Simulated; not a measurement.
# Electronic dielectric constant of rocksalt KI under uniform compression: three density rules and the implied change of polarisability

Potassium iodide serves as an infrared optical material, and pressure on a window or prism changes its refractive index. I have computed electronic dielectric constants at two volumes and want to know whether their difference makes sense. The simplest expectation is that squeezing packs the same polarisable ions more densely. I work out what that gives, then ask how far the ions would have to change to match the calculation.

## From one dipole to the dielectric constant

I give each K–I pair a polarisability α and a volume V. In Gaussian units the polarisation is

P = (α/V) E_loc, with E_loc = E + bP.

To find b, I cut a sphere around one ion and treat everything outside it as a continuum. The charge on the sphere's wall has density P cos θ in magnitude, and its field at the centre, along P, is

∫₀^π P cos²θ · 2π sin θ dθ = 4πP/3.

The dipoles p inside the sphere add a field

Σ p(3z² − r²)/r⁵ = 0,

because cubic symmetry makes the sums of x²/r⁵, y²/r⁵ and z²/r⁵ equal. Both ions sit on cubic sites, so both feel the same field and their polarisabilities simply add. The approximation here is that the ions are point dipoles, which is doubtful for the large iodide ion, whose charge overlaps its neighbours.

Solving for P and using ε = 1 + 4πP/E gives

ε − 1 = (4πα/V)/(1 − bα/V).

With b = 0, no local field, this is the Drude form:

V(ε − 1) = 4πα.

With b = 4π/3 I write x = 4πα/(3V). Then ε = (1 + 2x)/(1 − x), or

(ε − 1)/(ε + 2) = x,

which is the Lorentz-Lorenz rule. The Gladstone-Dale rule, V(n − 1) constant with n = √ε, is empirical.

I now hold α fixed. For a small relative rise δ of the density, differentiation gives

Drude: dε = (ε − 1) δ

Gladstone-Dale: dε = (ε − 1) · 2n/(n + 1) · δ

Lorentz-Lorenz: dε = (ε − 1) · (ε + 2)/3 · δ

All three predict a rise under compression, and they agree to first order in ε − 1. The last two factors differ by

(ε + 2)/3 − 2n/(n + 1) = (n − 1)(n² + 2n − 2)/[3(n + 1)],

which is positive for n > 1, so Gladstone-Dale lies between the other two.

## Numbers for KI

The second cell is a uniform scaling of the first, with fractional positions kept. Starting structures of one or more of the runs came from the Crystallography Open Database.

| quantity | symbol | value | unit | origin |
| --- | --- | --- | --- | --- |
| volume per formula unit, reference cell | V_1 | 88.18 | Å³ | from the cell |
| electronic dielectric constant there, mean of the principal values (independent particles, no local fields) | ε_1 | 3.239 | – | computed [1] |
| volume per formula unit, scaled cell | V_2 | 82.89 | Å³ | from the cell |
| computed constant at the second volume, used only to infer the change of polarisability | ε_2 | 3.346 | – | computed [1] |
| least direct gap at the first volume | E(g,1) | 3.97 | eV | computed [1] |
| least direct gap at the second volume | E(g,2) | 4.12 | eV | computed [1] |

[1] Computed: unnamed code, DFT, PBE, plane-wave PAW, default files, scalar-relativistic, independent-particle optical response without local fields.

The ratio of densities is

ρ₂/ρ₁ = V₁/V₂ = 88.18 Å³ / 82.89 Å³ = 1.064.

For Lorentz-Lorenz I scale x with the density:

x₁ = (3.239 − 1)/(3.239 + 2) = 0.4274

x₂ = 0.4274 × 1.064 = 0.4548

ε_LL = (1 + 2 × 0.4548)/(1 − 0.4548) = 3.503

The Drude form gives

ε_D = 1 + (3.239 − 1) × 1.064 = 3.382.

For Gladstone-Dale, √3.239 − 1 = 0.7997, and 0.7997 × 1.064 = 0.8509, so

ε_GD = (1 + 0.8509)² = 3.426.

None of these predictions has used ε₂. I use it now to let the polarisability change, keeping the Lorentz field:

α₁ = 3 × 88.18 Å³ × 0.4274/(4π) = 8.997 Å³

α₂ = [3 × 82.89 Å³/(4π)] × (3.346 − 1)/(3.346 + 2) = 8.684 Å³

If α varies as V^Λ, the constant of proportionality drops out of the ratio:

Λ = ln(α₂/α₁)/ln(V₂/V₁)

Λ = ln(8.684/8.997)/ln(82.89/88.18) = (−0.03541)/(−0.06187) = 0.57

Λ = 0 would be the fixed dipole. Λ = 1 would keep α/V, and hence ε, unchanged.

| quantity | by hand | reference | unit | hand value less reference |
| --- | --- | --- | --- | --- |
| Lorentz-Lorenz, against the calculation at the second volume | 3.503 | 3.346 (a) | – | +0.16 (+4.7 %) |
| Drude form, against the calculation at the second volume | 3.382 | 3.346 (a) | – | +0.036 (+1.1 %) |
| Gladstone-Dale, against the calculation at the second volume | 3.426 | 3.346 (a) | – | +0.080 (+2.4 %) |

(a) Full calculation, as in [1].

## What the misses mean

The reference is a PBE independent-particle calculation, not a measurement. The percentages flatter the rules, because most of ε was already in the input. The computed constant rises by 0.107. Drude predicts a rise of 0.143, about a third too much; Gladstone-Dale predicts 0.187; Lorentz-Lorenz predicts about 0.26, roughly two and a half times the computed rise.

I should not read this as evidence against a Lorentz field in real KI. The reference leaves local fields out, so the Drude form is the rule that shares its assumption. Of the Lorentz-Lorenz excess of 0.157, the part 0.121 is the difference between the Lorentz-Lorenz and Drude predictions, a field enhancement the reference does not contain. Only 0.036 is left for a change of the computed response per ion pair. That remainder is known only roughly: the runs estimate a numerical error of about 0.4 % in each ε, or about 0.013, and their optical sums used different k-point meshes.

The same point applies to Λ. In the Drude reading, V(ε − 1) falls by about 1.5 % while the volume falls by 6 %, an exponent of only about a quarter. The value 0.57 therefore belongs to an effective polarisability, which also absorbs the missing local field.

The sign of the remaining change is reasonable: compression confines the anions and widens the average gap. Penn's picture puts this as

ε − 1 ∝ 1/(V E_P²),

with E_P the average gap. The 1.5 % fall then needs E_P to rise by slightly less than 1 %. The least direct gap rises by 0.15 eV, nearly 4 %. Had E_P grown in that proportion, ε would have fallen slightly instead of rising. The least gap thus gives the right direction but is a poor measure of the whole spectrum.

So the density argument gets the sign right for KI, but a fixed polarisability exaggerates the change under every rule. To match the calculation, the polarisability must fall by about 3.5 % if the Lorentz field is kept, and by about 1.5 % without it. I would not carry any of them through the transition to the caesium chloride structure at higher pressure, where the ions' surroundings change as well as the density.

## Next calculation

I would repeat both volumes with local fields included, at first through the classical (Hartree) field of the induced charge alone. That should lower ε at both volumes, since the field of the induced charge within each ion opposes its polarisation more strongly than the field of the neighbours aids it. My conjecture is that Λ from the Lorentz-Lorenz rule would also fall, because the enhancement between ions would then be present in the reference. A self-energy correction would lower ε further and electron-hole attraction would raise it; I cannot give the sign of their net effect from these numbers.

Wall times in the study that this comes from, which may hold more runs than are used here (SCF and optical response, PBE, KI, 2 atoms, k-mesh 6×6×6, cutoff 420 eV), all on 4 threads of Intel Xeon Platinum 8488C (Sapphire Rapids), shared host:

| dense mesh | wall time |
| --- | --- |
| 6×6×6 | 4 s |
| 8×8×8 | 7.2 s |
